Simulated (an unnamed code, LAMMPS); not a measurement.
# Settings and their price: liquid tetrahydrofuran at 300 K (117 atoms)

Density of this cell: 0.890 g/cm³. The cell holds 117 atoms: 36 C, 9 O and 72 H. Its edges and angles: a = 10.658 Å, b = 10.658 Å, c = 10.658 Å, α = 90.0°, β = 90.0°, γ = 90.0°. 9 tetrahydrofuran placed at random, at 0.89 g/cm³; overlaps pushed apart, then 10 ps at 450 K with MMFF94 bonds, angles, torsions, charges and radii (Halgren, J. Comput. Chem. 17, 490 (1996)) in harmonic and 12-6 forms. Snapshot after 20 ps at 300 K and fixed volume.

Geometry: as in the input.

Reference run: Kohn-Sham DFT, PBE+D3(BJ), PAW (set soft_2), plane waves (unnamed code), cutoff 420 eV, Γ point, fermi-dirac smearing of 0.05 eV.

- r.m.s. force component: 0.8548 eV/Å
- pressure: 3.4 GPa
- gap (highest filled to lowest empty level): 4.138 eV
- SCF cycles: 10
- time: 32 s on 4 threads of AMD EPYC 7571, shared host

Q: Estimate how much each variant changes the results, and its time and memory.
- functional revPBE+D3(BJ)
- cutoff 300 eV
- functional PBEsol+D3(BJ)
- k-mesh 2×2×2

Differences are against the plane-wave reference (Kohn-Sham DFT, PBE+D3(BJ), PAW (set soft_2), plane waves), whose r.m.s. force component is 0.855 eV/Å. Energies are set beside the reference only for runs with its functional, potentials and electron count. The program adds a Pulay correction for the finite basis to its stress, so pressure follows the cutoff otherwise than in a code without one. Times are for 4 threads of AMD EPYC 7571, shared host. The reference's time includes ELF and grids, which some other runs skip.

```
                     run  Δ force, r.m.s. (meV/Å)  share of r.m.s. force (%)  Δ energy (meV/atom)  Δ pressure (GPa)  Δ gap (eV)  cycles   time  host memory (GiB)
               reference                        -                          -                    -                 -           -      10   32 s                1.2
functional revPBE+D3(BJ)                     71.1                       8.32                    -             0.392       0.216      10   29 s                1.3
           cutoff 300 eV                     84.6                       9.89                 94.1             0.881     -0.0149       9   19 s               0.91
functional PBEsol+D3(BJ)                      146                       17.1                    -            -0.407     -0.0084      10   32 s                1.2
            k-mesh 2×2×2                     2.67                      0.312              -0.0128           -0.0026     -0.0228       9  3 min                6.1
```

Among the changes of functional, dispersion, potentials or spin set against this reference, functional PBEsol+D3(BJ) moves the forces most, by 146 meV/Å r.m.s. (17 %). Among numerical settings the force difference runs from 2.7 meV/Å (k-mesh 2×2×2) to 85 meV/Å (cutoff 300 eV). 

[Logs are printed without paths, hosts, clocks, repeated set-up lines and the standing remarks that a program may print on its own settings, such as how far it seeks lower states.]

[Hosts, paths, dates, database ids (printed as entryN), source tags and the programs' standing remarks are cut or masked in the printed files.]

[The MMFF94 radii named for the starting cell were scaled by 0.96; in molecules described by MMFF94, hydrogen bound to N, O or S took a small fixed 12-6 site in their place.]
